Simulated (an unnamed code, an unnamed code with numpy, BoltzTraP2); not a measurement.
# Band extrema and thermoelectric coefficients of CuI, part 3 of 3

Wanted: the gap, valleys, effective masses and constant-relaxation-time transport of CuI.

unnamed code; DFT LDA, scalar-relativistic, plane waves, PAW.

So far, gap on the ground-state mesh (eV): step 2 (a first look on a coarse mesh) 0.920; step 3 (relaxing cell and atoms, k-mesh 9×9×4, smearing width 0.02 eV) 1.27; step 9 (k-mesh 9×9×4, smearing width 0.01 eV, other band count) 1.27.

### Step 10. Boltzmann transport at constant relaxation time

Boltzmann transport with one relaxation time: doping only moves the chemical potential, and τ drops out of the Seebeck and Hall coefficients.

This step: DFT LDA, scalar-relativistic, plane waves, PAW (unnamed code with numpy post-processing).

This step gave:

```yaml
hole_density_of_states_mass_at_300_k: 1.47 m_e, all valleys
electron_density_of_states_mass_at_300_k: 0.146 m_e, all valleys; rough where light
gap_used: 1.268 eV
```

Rigid bands, constant relaxation time; rows that the mesh does not resolve are left out; y agrees with x. Transport, by row, the first 40 of 46 rows:

| T (K) | doping (cm^-3, + holes) | mu - E_VBM (eV) | S x (uV/K) | S z (uV/K) | sigma/tau x (1/(Ω m s)) | sigma/tau z (1/(Ω m s)) | kappa_e/tau x (W/(m K s)) | kappa_e/tau z (W/(m K s)) | S² sigma/tau x (W/(m K² s)) | S² sigma/tau z (W/(m K² s)) | R_H, B along z (cm³/C) | Lorenz number (1e-8 V²/K²) | conductivity mass (m_e) | minority/majority carriers | mean S with tau ~ 1/DOS (uV/K) |
| --- | --- | --- | --- | --- | --- | --- | --- | --- | --- | --- | --- | --- | --- | --- | --- |
| 300 | -1.00e21 | 2.26 | -39.4 | -46.5 | 6.93e19 | 7.54e19 | 5.28e14 | 5.49e14 | 1.07e11 | 1.63e11 | -0.00636 | 2.5 | 0.395 | 4.90e-40 | 15.8 |
| 300 | -3.00e20 | 1.996 | -18.7 | -13.5 | 2.48e19 | 2.94e19 | 1.89e14 | 2.16e14 | 8.70e9 | 5.33e9 | -0.021 | 2.51 | 0.321 | 4.40e-35 | 13.5 |
| 300 | -1.00e20 | 1.691 | -24.2 | -25.3 | 1.13e19 | 1.38e19 | 8.17e13 | 9.93e13 | 6.58e9 | 8.83e9 | -0.0628 | 2.41 | 0.233 | 1.80e-29 | -6.4 |
| 300 | -3.00e19 | 1.48 | -48.8 | -49.3 | 4.27e18 | 5.09e18 | 2.98e13 | 3.56e13 | 1.02e10 | 1.24e10 | -0.209 | 2.33 | 0.186 | 2.00e-25 | -24.5 |
| 300 | -1.00e19 | 1.372 | -91.7 | -93.6 | 1.60e18 | 1.86e18 | 1.04e13 | 1.22e13 | 1.35e10 | 1.63e10 | -0.625 | 2.17 | 0.167 | 4.00e-23 | -61.2 |
| 300 | -1.00e18 | 1.265 | -250.5 | -251.1 | 1.73e17 | 2.00e17 | 9.75e11 | 1.14e12 | 1.09e10 | 1.26e10 | -6.24 | 1.88 | 0.155 | 2.50e-20 | -206.4 |
| 300 | -1.00e17 | 1.2 | -443.8 | -444.1 | 1.75e16 | 2.02e16 | 9.60e10 | 1.12e11 | 3.44e9 | 3.98e9 | -62.5 | 1.84 | 0.153 | 3.10e-18 | -397.1 |
| 300 | 1.00e17 | 0.1579 | 740 | 754.2 | 3.23e15 | 2.18e15 | 1.77e10 | 1.43e10 | 1.77e9 | 1.24e9 | 112 | 1.92 | 0.978 | 3.10e-18 | 690.3 |
| 300 | 1.00e18 | 0.0982 | 541.7 | 556 | 3.23e16 | 2.18e16 | 1.77e11 | 1.43e11 | 9.48e9 | 6.75e9 | 11.2 | 1.92 | 0.978 | 3.10e-20 | 492.2 |
| 300 | 3.00e18 | 0.0694 | 447.4 | 461.8 | 9.68e16 | 6.56e16 | 5.33e11 | 4.31e11 | 1.94e10 | 1.40e10 | 3.73 | 1.92 | 0.978 | 3.40e-21 | 398.1 |
| 300 | 1.00e19 | 0.0369 | 344.9 | 359.8 | 3.22e17 | 2.19e17 | 1.79e12 | 1.44e12 | 3.83e10 | 2.83e10 | 1.11 | 1.94 | 0.98 | 2.90e-22 | 296.4 |
| 300 | 3.00e19 | 0.0047 | 253.7 | 270 | 9.60e17 | 6.57e17 | 5.44e12 | 4.40e12 | 6.17e10 | 4.79e10 | 0.359 | 1.98 | 0.984 | 2.80e-23 | 207.2 |
| 300 | 1.00e20 | -0.0392 | 161.6 | 181.2 | 3.12e18 | 2.22e18 | 1.88e13 | 1.54e13 | 8.14e10 | 7.30e10 | 0.0987 | 2.09 | 1 | 1.50e-24 | 119.7 |
| 300 | 3.00e20 | -0.0996 | 96.8 | 117.1 | 8.74e18 | 7.13e18 | 5.88e13 | 4.99e13 | 8.18e10 | 9.78e10 | 0.0282 | 2.27 | 1.03 | 5.00e-26 | 60.1 |
| 300 | 1.00e21 | -0.2121 | 55.4 | 61.7 | 2.66e19 | 2.67e19 | 1.87e14 | 1.86e14 | 8.17e10 | 1.01e11 | 0.00804 | 2.34 | 1.06 | 1.90e-28 | 33.4 |
| 600 | -1.00e21 | 2.239 | -74.1 | -74.6 | 6.83e19 | 7.23e19 | 1.14e15 | 1.11e15 | 3.75e11 | 4.03e11 | -0.00632 | 2.71 | 0.405 | 2.20e-20 | 39.5 |
| 600 | -3.00e20 | 1.979 | -43.9 | -34.1 | 2.50e19 | 2.90e19 | 4.23e14 | 4.70e14 | 4.80e10 | 3.37e10 | -0.0212 | 2.78 | 0.322 | 1.10e-17 | 18.4 |
| 600 | -1.00e20 | 1.682 | -49.2 | -49.7 | 1.11e19 | 1.35e19 | 1.56e14 | 1.88e14 | 2.68e10 | 3.35e10 | -0.0632 | 2.34 | 0.237 | 1.00e-14 | -12.8 |
| 600 | -3.00e19 | 1.467 | -93.6 | -95.5 | 4.12e18 | 4.92e18 | 5.30e13 | 6.35e13 | 3.61e10 | 4.49e10 | -0.21 | 2.14 | 0.193 | 2.20e-12 | -51.1 |
| 600 | -1.00e19 | 1.349 | -159.1 | -161.4 | 1.51e18 | 1.78e18 | 1.79e13 | 2.12e13 | 3.83e10 | 4.64e10 | -0.63 | 1.97 | 0.176 | 6.50e-11 | -113.1 |
| 600 | -3.00e18 | 1.261 | -249.7 | -251.9 | 4.73e17 | 5.53e17 | 5.29e12 | 6.28e12 | 2.95e10 | 3.51e10 | -2.1 | 1.87 | 0.169 | 1.20e-9 | -201 |
| 600 | -1.00e18 | 1.197 | -340.2 | -342.3 | 1.60e17 | 1.86e17 | 1.75e12 | 2.08e12 | 1.85e10 | 2.18e10 | -6.29 | 1.84 | 0.167 | 1.20e-8 | -290.2 |
| 600 | -1.00e17 | 1.074 | -536.7 | -538.8 | 1.61e16 | 1.87e16 | 1.74e11 | 2.07e11 | 4.63e9 | 5.44e9 | -62.9 | 1.82 | 0.166 | 1.30e-6 | -486 |
| 600 | 1.00e17 | 0.3738 | 839.9 | 865.2 | 2.96e15 | 2.37e15 | 3.45e10 | 3.09e10 | 2.09e9 | 1.78e9 | 94.4 | 2.01 | 1.02 | 1.30e-6 | 783.4 |
| 600 | 1.00e18 | 0.2546 | 641.6 | 666.9 | 2.96e16 | 2.37e16 | 3.45e11 | 3.09e11 | 1.22e10 | 1.06e10 | 9.44 | 2.01 | 1.02 | 1.30e-8 | 585.7 |
| 600 | 3.00e18 | 0.1976 | 547.1 | 572.4 | 8.86e16 | 7.12e16 | 1.03e12 | 9.26e11 | 2.65e10 | 2.33e10 | 3.14 | 2.01 | 1.02 | 1.50e-9 | 491.3 |
| 600 | 1.00e19 | 0.1345 | 443.9 | 469.2 | 2.95e17 | 2.38e17 | 3.45e12 | 3.09e12 | 5.81e10 | 5.23e10 | 0.939 | 2.01 | 1.02 | 1.30e-10 | 388.3 |
| 600 | 3.00e19 | 0.0753 | 350.8 | 375.9 | 8.81e17 | 7.16e17 | 1.04e13 | 9.30e12 | 1.08e11 | 1.01e11 | 0.31 | 2.02 | 1.02 | 1.40e-11 | 295.7 |
| 600 | 1.00e20 | 0.0048 | 252.5 | 276.9 | 2.90e18 | 2.42e18 | 3.48e13 | 3.13e13 | 1.85e11 | 1.85e11 | 0.09 | 2.05 | 1.03 | 1.00e-12 | 199 |
| 600 | 3.00e20 | -0.0737 | 172 | 192.9 | 8.39e18 | 7.51e18 | 1.05e14 | 9.64e13 | 2.48e11 | 2.79e11 | 0.0282 | 2.1 | 1.04 | 7.60e-14 | 122.4 |
| 600 | 1.00e21 | -0.1994 | 102 | 112.8 | 2.62e19 | 2.66e19 | 3.42e14 | 3.42e14 | 2.73e11 | 3.39e11 | 0.00806 | 2.16 | 1.07 | 2.00e-15 | 64.8 |
| 900 | -3.00e20 | 1.948 | -76.1 | -63.8 | 2.48e19 | 2.85e19 | 7.26e14 | 7.84e14 | 1.44e11 | 1.16e11 | -0.0214 | 3.18 | 0.325 | 1.10e-11 | 18.3 |
| 900 | -1.00e20 | 1.666 | -77.3 | -76 | 1.08e19 | 1.31e19 | 2.38e14 | 2.75e14 | 6.45e10 | 7.56e10 | -0.0639 | 2.41 | 0.244 | 1.30e-9 | -22.2 |
| 900 | -3.00e19 | 1.444 | -133.1 | -134.8 | 3.92e18 | 4.70e18 | 7.34e13 | 8.68e13 | 6.94e10 | 8.53e10 | -0.213 | 2.07 | 0.202 | 7.50e-8 | -78.7 |
| 900 | -1.00e19 | 1.31 | -208.4 | -210.7 | 1.41e18 | 1.68e18 | 2.45e13 | 2.90e13 | 6.14e10 | 7.44e10 | -0.637 | 1.93 | 0.188 | 1.30e-6 | -153.1 |
| 900 | -3.00e18 | 1.197 | -304.2 | -306.6 | 4.38e17 | 5.17e17 | 7.32e12 | 8.68e12 | 4.05e10 | 4.86e10 | -2.12 | 1.86 | 0.182 | 1.80e-5 | -248.1 |
| 900 | -1.00e18 | 1.106 | -396.4 | -398.8 | 1.47e17 | 1.74e17 | 2.45e12 | 2.90e12 | 2.32e10 | 2.76e10 | -6.36 | 1.85 | 0.18 | 1.80e-4 | -340 |
| 900 | -1.00e17 | 0.9261 | -586.2 | -590 | 1.51e16 | 1.78e16 | 3.99e11 | 4.34e11 | 5.20e9 | 6.20e9 | -62.1 | 2.85 | 0.179 | 0.018 | -535.5 |
| 900 | 1.00e17 | 0.6125 | 742.1 | 718.1 | 3.09e15 | 2.86e15 | 7.94e11 | 9.23e11 | 1.70e9 | 1.47e9 | 45.8 | 30.9 | 0.953 | 0.018 | -501.5 |
| 900 | 1.00e18 | 0.4352 | 701.7 | 723.3 | 2.78e16 | 2.50e16 | 5.65e11 | 5.49e11 | 1.37e10 | 1.31e10 | 8.72 | 2.32 | 1.05 | 1.80e-4 | 583.5 |

Mean of the diagonal. The Seebeck coefficient by p-type doping:

| p-type doping (cm^-3) | 300 K (μV/K) | 600 K (μV/K) | 900 K (μV/K) |
| --- | --- | --- | --- |
| 1.0e17 | 745 | 848 | 734 |
| 1.0e18 | 546 | 650 | 709 |
| 3.0e18 | 452 | 556 | 616 |
| 1.0e19 | 350 | 452 | 513 |
| 3.0e19 | 259 | 359 | 419 |
| 1.0e20 | 168 | 261 | 318 |
| 3.0e20 | 104 | 179 | 230 |
| 1.0e21 | 57.5 | 106 | 144 |

The density of states has structure finer than the step of the table below, so its rows give means over 0.1 eV, whole bins alone (the curve runs from -1.5 to 2.76 eV). Peaks (eV: height): -1.36: 8.45.

The density of states by energy, zero at the valence-band maximum; means over each step:

| energy (eV) | density of states (states/eV/cell) |
| --- | --- |
| -1.4 | 6.98 |
| -1.3 | 7.32 |
| -1.2 | 6.77 |
| -1.1 | 5.68 |
| -1.0 | 4.76 |
| -0.9 | 4.10 |
| -0.8 | 3.12 |
| -0.7 | 2.51 |
| -0.6 | 2.02 |
| -0.5 | 1.65 |
| -0.4 | 1.31 |
| -0.3 | 1.04 |
| -0.2 | 0.779 |
| -0.1 | 0.436 |
| 0.0 | 0.0934 |
| 0.1 | 0 |
| 0.2 | 0 |
| 0.3 | 0 |
| 0.4 | 0 |
| 0.5 | 0 |
| 0.6 | 0 |
| 0.7 | 0 |
| 0.8 | 0 |
| 0.9 | 0 |
| 1.0 | 0 |
| 1.1 | 0 |
| 1.2 | 0 |
| 1.3 | 0.00625 |
| 1.4 | 0.0163 |
| 1.5 | 0.0256 |
| 1.6 | 0.0338 |
| 1.7 | 0.0470 |
| 1.8 | 0.0572 |
| 1.9 | 0.0725 |
| 2.0 | 0.0976 |
| 2.1 | 0.166 |
| 2.2 | 0.383 |
| 2.3 | 0.810 |
| 2.4 | 1.27 |
| 2.5 | 1.89 |
| 2.6 | 2.51 |
| 2.7 | 2.71 |

Settings: bands on 18×18×10 points, 1429 star functions (5 a point), sums on 108×108×55; no shift of the gap.

The thermal density-of-states mass of electrons, 0.15 mₑ, agrees with 0.14 mₑ from the curvature and the valley count.

### Step 11. BoltzTraP2

BoltzTraP2 reads the same dense bands, as an independent check.

This step: DFT LDA, scalar-relativistic, plane waves, PAW; rigid bands, constant relaxation time (BoltzTraP2 26.3.1).

The run is started by

```bash
> btp2 -vv -n 2 interpolate -m 5 -e -0.1 -E 0.1 boltztrap.boltztrap
> btp2 -vv -n 2 integrate interpolation.bt2 300:801:250
```

Numbers of over 12 decimals in the logs are rounded to 6 here.

What it wrote:

```text
[... loader messages cut ...]
INFO    │ successfully loaded a VASP calculation
INFO    │ Fermi energy: 0.366577
INFO    │ Number of independent second-order linear response tensors: 2
INFO    │ Nvalence (before BANDANA) = 72.0
INFO    │ BANDANA output
INFO    │ 30 0.258313 0.282663 True
INFO    │ 31 0.258471 0.313335 True
INFO    │ 32 0.267187 0.325601 True
INFO    │ 33 0.270176 0.339466 True
INFO    │ 34 0.281879 0.343275 True
INFO    │ 35 0.283966 0.343275 True
INFO    │ 36 0.389877 0.479593 True
INFO    │ 37 0.417544 0.517006 True
INFO    │ Nvalence (after BANDANA chops off low and high lying bands) = 12.0
INFO    │ there are 222 irreducible k points in the input
INFO    │ 1110 irreducible k points have been requested
INFO    │ 24 unique rotations
INFO    │ 26640 total k points in the sphere
INFO    │ 1354 irreducible k points have been generated
INFO    │ the interpolation took 0.212 s
INFO    │ about to save the results to <dir>
INFO    │ saving the results took 0.07 s
INFO    │ successfully loaded a BT2 calculation
INFO    │ Fermi energy: 0.366577
INFO    │ sucessfully loaded interpolation.bt2
INFO    │ rebuilding the bands took 0.407 s
INFO    │ computing the DOS took 0.239 s
INFO    │ smoothing the DOS took 0.000563 s
INFO    │ Temperatures: [300. 550. 800.]
INFO    │ Fermi level from DFT: 0.366577
INFO    │ Refined Fermi level: 0.366770
INFO    │ Intrinsic chemical potential for each T: [0.36676992 0.36676992 0.36676992]
INFO    │ Chemical potentials: [0.28180787 0.28228252 0.28275717 0.28323182 0.28370647 0.28418112
INFO    │  ...
INFO    │ computing the FD moments took 0.102 s
INFO    │ trace output file: interpolation.trace
INFO    │ conductivity/seebeck output file: interpolation.condtens
INFO    │ Hall coefficient output file: interpolation.halltens
INFO    │ JSON output file: interpolation.btj
```

The job ended after 4.1 s (2 threads of Intel Xeon Platinum 8488C (Sapphire Rapids), shared host; peak memory 0.75 GiB).

Resolved: 1.6 or more steps of the interpolation mesh to the thermal or Fermi wavevector, and some 400 points in the thermal shell; interpolated between the rows of .condtens and .halltens to the stated doping; y agrees with x. Transport, by row:

| T (K) | doping (cm^-3, + holes) | mu - E_VBM (eV) | S x (uV/K) | S z (uV/K) | sigma/tau x (1/(Ω m s)) | sigma/tau z (1/(Ω m s)) | kappa_e/tau x (W/(m K s)) | kappa_e/tau z (W/(m K s)) | R_H xyz, B along z (cm³/C) | resolved by the mesh |
| --- | --- | --- | --- | --- | --- | --- | --- | --- | --- | --- |
| 300 | -1.00e21 | 2.26 | -42.7 | -45.4 | 6.71e19 | 7.52e19 | 5.51e14 | 5.61e14 | -0.00661 | yes |
| 300 | -3.00e20 | 1.996 | -19.6 | -0.4 | 2.44e19 | 2.92e19 | 1.95e14 | 2.19e14 | -0.0214 | no |
| 300 | -1.00e20 | 1.69 | -33.8 | -29.9 | 1.09e19 | 1.28e19 | 8.42e13 | 1.08e14 | -0.0647 | no |
| 300 | -3.00e19 | 1.48 | -53.1 | -38.3 | 4.53e18 | 5.08e18 | 2.67e13 | 3.58e13 | -0.197 | no |
| 300 | -1.00e19 | 1.373 | -92.9 | -115.7 | 1.62e18 | 1.73e18 | 1.01e13 | 1.29e13 | -0.617 | no |
| 300 | -1.00e18 | 1.265 | -239.1 | -258.6 | 1.75e17 | 2.01e17 | 1.07e12 | 8.70e11 | -6.21 | no |
| 300 | 1.00e18 | 0.0986 | 541.1 | 557.7 | 3.24e16 | 2.20e16 | 1.72e11 | 1.39e11 | 10.8 | yes |
| 300 | 1.00e19 | 0.0373 | 343.5 | 361.2 | 3.24e17 | 2.20e17 | 1.75e12 | 1.41e12 | 1.07 | yes |
| 300 | 3.00e19 | 0.0052 | 251.2 | 270.5 | 9.64e17 | 6.63e17 | 5.41e12 | 4.30e12 | 0.352 | yes |
| 300 | 1.00e20 | -0.0387 | 160 | 179.7 | 3.08e18 | 2.24e18 | 1.90e13 | 1.53e13 | 0.0994 | no |
| 300 | 3.00e20 | -0.0993 | 98 | 115.4 | 8.61e18 | 7.14e18 | 5.90e13 | 5.05e13 | 0.0287 | yes |
| 300 | 1.00e21 | -0.2119 | 54.5 | 64.3 | 2.67e19 | 2.71e19 | 1.88e14 | 1.82e14 | 0.00795 | yes |
| 550 | -1.00e21 | 2.244 | -68.9 | -70.6 | 6.84e19 | 7.29e19 | 1.04e15 | 1.02e15 | -0.00635 | yes |
| 550 | -3.00e20 | 1.983 | -39.9 | -29.1 | 2.50e19 | 2.90e19 | 3.80e14 | 4.19e14 | -0.0211 | yes |
| 550 | -1.00e20 | 1.683 | -44.5 | -43.7 | 1.11e19 | 1.35e19 | 1.45e14 | 1.79e14 | -0.0633 | no |
| 550 | -3.00e19 | 1.47 | -86 | -85.1 | 4.19e18 | 4.95e18 | 4.89e13 | 6.15e13 | -0.208 | no |
| 550 | -1.00e19 | 1.354 | -151.1 | -154.2 | 1.52e18 | 1.80e18 | 1.67e13 | 1.96e13 | -0.63 | no |
| 550 | -1.00e18 | 1.21 | -327.4 | -331.2 | 1.61e17 | 1.88e17 | 1.68e12 | 1.92e12 | -6.34 | no |
| 550 | 1.00e18 | 0.227 | 627.9 | 652.8 | 2.98e16 | 2.35e16 | 3.19e11 | 2.82e11 | 9.57 | yes |
| 550 | 1.00e19 | 0.1167 | 430.3 | 455.2 | 2.97e17 | 2.36e17 | 3.20e12 | 2.83e12 | 0.953 | yes |
| 550 | 3.00e19 | 0.0621 | 337.5 | 362.2 | 8.87e17 | 7.10e17 | 9.65e12 | 8.55e12 | 0.314 | yes |
| 550 | 1.00e20 | -0.0037 | 240.2 | 263.9 | 2.90e18 | 2.40e18 | 3.25e13 | 2.90e13 | 0.0912 | yes |
| 550 | 3.00e20 | -0.079 | 162.1 | 182.2 | 8.40e18 | 7.47e18 | 9.78e13 | 8.96e13 | 0.0283 | yes |
| 550 | 1.00e21 | -0.202 | 94.6 | 105 | 2.64e19 | 2.68e19 | 3.18e14 | 3.16e14 | 0.00802 | yes |
| 800 | -1.00e21 | 2.218 | -95.5 | -89.2 | 6.74e19 | 7.01e19 | 1.58e15 | 1.49e15 | -0.00627 | yes |
| 800 | -3.00e20 | 1.96 | -65.1 | -53.4 | 2.50e19 | 2.86e19 | 6.20e14 | 6.79e14 | -0.0213 | yes |
| 800 | -1.00e20 | 1.672 | -66.8 | -65.7 | 1.09e19 | 1.33e19 | 2.08e14 | 2.46e14 | -0.0637 | no |
| 800 | -3.00e19 | 1.453 | -120.3 | -121.9 | 4.00e18 | 4.80e18 | 6.61e13 | 8.01e13 | -0.211 | no |
| 800 | -1.00e19 | 1.325 | -194.2 | -195.9 | 1.44e18 | 1.72e18 | 2.21e13 | 2.65e13 | -0.635 | no |
| 800 | -1.00e18 | 1.138 | -380 | -382.5 | 1.51e17 | 1.78e17 | 2.22e12 | 2.62e12 | -6.37 | no |
| 800 | 1.00e18 | 0.3734 | 685.3 | 708.3 | 2.82e16 | 2.47e16 | 4.45e11 | 4.13e11 | 8.92 | yes |
| 800 | 1.00e19 | 0.2138 | 487.6 | 510.5 | 2.81e17 | 2.48e17 | 4.40e12 | 4.06e12 | 0.89 | yes |
| 800 | 3.00e19 | 0.1361 | 394.1 | 416.6 | 8.42e17 | 7.45e17 | 1.32e13 | 1.22e13 | 0.295 | yes |
| 800 | 1.00e20 | 0.0464 | 294 | 315.4 | 2.78e18 | 2.50e18 | 4.40e13 | 4.09e13 | 0.087 | yes |
| 800 | 3.00e20 | -0.0474 | 208.8 | 227.1 | 8.15e18 | 7.66e18 | 1.31e14 | 1.24e14 | 0.028 | yes |
| 800 | 1.00e21 | -0.1855 | 128.5 | 139 | 2.58e19 | 2.65e19 | 4.31e14 | 4.30e14 | 0.00805 | yes |

Where its mesh resolves the carriers it lies within 2 µV/K of the own sums, in the mean over directions.

### Step 12. Transport again, with the gap or the interpolation changed

Another number of star functions tests whether the interpolation has settled.

This step: DFT LDA, scalar-relativistic, plane waves, PAW (unnamed code with numpy post-processing).

Numbers from this step:

| Item | Value |
| --- | --- |
| electron density-of-states mass at 300 K | 0.147 m_e, all valleys; rough where light |

Mean of the diagonal. Seebeck coefficient against n-type doping:

| n-type doping (cm^-3) | 300 K (μV/K) | 600 K (μV/K) | 900 K (μV/K) |
| --- | --- | --- | --- |
| 1.0e17 | -443 | -537 | -588 |
| 1.0e18 | -250 | -341 | -397 |
| 3.0e18 | -166 | -250 | -305 |
| 1.0e19 | -91.9 | -160 | -209 |
| 3.0e19 | -49.1 | -94.4 | -134 |
| 1.0e20 | -24.7 | -49.5 | -77 |
| 3.0e20 | -16.9 | -40.6 | -71.9 |
| 1.0e21 | -41.8 | -74.3 | - |

Mean of the diagonal. Seebeck coefficient against p-type doping:

| p-type doping (cm^-3) | 300 K (μV/K) | 600 K (μV/K) | 900 K (μV/K) |
| --- | --- | --- | --- |
| 1.0e17 | 745 | 849 | 734 |
| 1.0e18 | 547 | 650 | 709 |
| 3.0e18 | 452 | 556 | 616 |
| 1.0e19 | 350 | 452 | 513 |
| 3.0e19 | 259 | 359 | 419 |
| 1.0e20 | 168 | 261 | 318 |
| 3.0e20 | 104 | 179 | 230 |
| 1.0e21 | 57.4 | 106 | 144 |

Settings: bands on 18×18×10 points, 3276 star functions (12 a point), sums on 144×144×77; no shift of the gap.

For p-type 1e18 cm⁻³ at 900 K the Seebeck coefficient goes from 709 to 709 µV/K.

### Step 13. A request that does not fit, k-mesh 10×10×4

In this try the input is made faulty on purpose, to show what that does.

An input tried on the way.

This step: DFT LDA, scalar-relativistic, plane waves, PAW (unnamed code).

File input.yaml:

```yaml
crystal:
  lattice:
    - [4.1306118831, 0.0, 0.0]
    - [-2.0653059416, 3.5772148239, 0.0]
    - [0.0, 0.0, 6.8120479413]
  atoms:
    - { symbol: Cu, position: [0.3333333333, 0.6666666667, 0.0064392873] }
    - { symbol: Cu, position: [0.6666666667, 0.3333333333, 0.5064392873] }
    - { symbol: I, position: [0.3333333333, 0.6666666667, 0.3785607127] }
    - { symbol: I, position: [0.6666666667, 0.3333333333, 0.8785607127] }
kpoints:
  mp_grid: { grid: [10, 10, 4] }
hamiltonian:
  xc: lda
scf:
  occupations: { method: fixed }
output:
  forces: true
  stress: true
  eigenvalues: true
  eigenstates: { kpoints: [[0, 0, 0]], nscf_kmesh: { grid: [4, 4, 4] } }
```

The run is started by

```bash
> dft run input.yaml --threads 2 --pin off --max-ram 5120MiB --backend cpu --events-out ev --progress --plain --runs-dir out
```

What it wrote:

```text
Error: inconsistent input (output.eigenstates.nscf_kmesh, output.eigenstates.kpoints): are both given — the table is made on a mesh or at listed k-points; remove one
```

Run time: 0.1 s. Hardware: 2 threads; peak memory 0.1 GiB.

The input was rejected at the start.

The program's message: “Error: inconsistent input (output.eigenstates.nscf_kmesh, output.eigenstates.kpoints): are both given — the table is made on a mesh or at listed k-points; remove one”

The fault put into the input: a mesh and a list of points at once; the table takes one of them.

### Step 14. A request that does not fit, k-mesh 10×10×4 (run 2)

In this try the input is made faulty on purpose, to show what that does.

Changes to input.yaml since step 13:

```diff
@@ -20,2 +20,2 @@
   eigenvalues: true
-  eigenstates: { kpoints: [[0, 0, 0]], nscf_kmesh: { grid: [4, 4, 4] } }
+  boltztrap: { nscf_kmesh: [0, 12, 12] }
```

What it wrote:

```text
Error: YAML parse error: error: line 21 column 29: invalid value: integer `0`, expected a nonzero u8
  --> <input>:21:29
   |
19 |   stress: true
20 |   eigenvalues: true
21 |   boltztrap: { nscf_kmesh: [0, 12, 12] }
   |                             ^ invalid value: integer `0`, expected a nonzero u8
```

The job ended after 0.02 s (2 threads; peak memory 0.029 GiB).

The input was rejected at the start.

The program's message: “Error: YAML parse error: error: line 21 column 29: invalid value: integer `0`, expected a nonzero u8
  --> <input>:21:29
   |
19 |   stress: true
20 |   eigenvalues: true
21 |   boltztrap: { nscf_kmes …”

The fault put into the input: a mesh division of zero.

### Step 15. Results

| Property | Result |
| --- | --- |
| gap | 1.268 eV, direct |
| valence-band maximum | Γ |
| conduction-band minimum | Γ |
| electron masses (mₑ) | 0.128, 0.147, 0.147 |
| hole masses along [100], from the top branch down (mₑ) | 1.37, 0.171, 1.28 |
| hole masses along [001], from the top branch down (mₑ) | 1.25, 1.25, 0.146 |
| Seebeck coefficient at 300 K, n-type 1e19 cm⁻³ (x, y, z) | -92, -92, -94 µV/K |
| Seebeck coefficient at 300 K, p-type 1e19 cm⁻³ (x, y, z) | 345, 345, 360 µV/K |

**Reading.** CuI has a direct gap of 1.27 eV at this level, from Γ to Γ, with conductivity masses of 0.14 mₑ (from the curvature) for electrons and 0.98 mₑ (thermal average) for holes. The conduction valley is nearly isotropic. The valence top is 2-fold degenerate, so holes have several branches whose masses depend on direction. At 1e20 cm⁻³ and 300 K the power factor over τ is larger for holes, by a factor of 11; equal relaxation times are assumed, which favours heavy bands. BoltzTraP2 and the finer own interpolation differ by 0 µV/K in the median over 6 shared points, 2 at most. Between 1e17 and 1e18 cm⁻³ the Seebeck coefficient of holes falls by 198 µV/K, the (k/e) ln 10 = 198 µV/K a decade of a non-degenerate gas. The Lorenz number goes from 1.92 there (1.86 for one parabolic band at constant τ) to 2.34 at 1e21 cm⁻³, near the degenerate limit of 2.44, in 1e-8 V²/K². Semilocal functionals usually give gaps that are too small, and light masses that are too light along with them. Spin–orbit coupling is left out, which can shift and split bands of the heavier elements.

[Launcher and loader lines and one remark on files are left out of these logs.]

[Logs are printed without paths, hosts, clocks, repeated set-up lines and the standing remarks that a program may print on its own settings, such as how far it seeks lower states.]

[Hosts, paths, dates, database ids (printed as entryN), source tags and the programs' standing remarks are cut or masked in the printed files.]
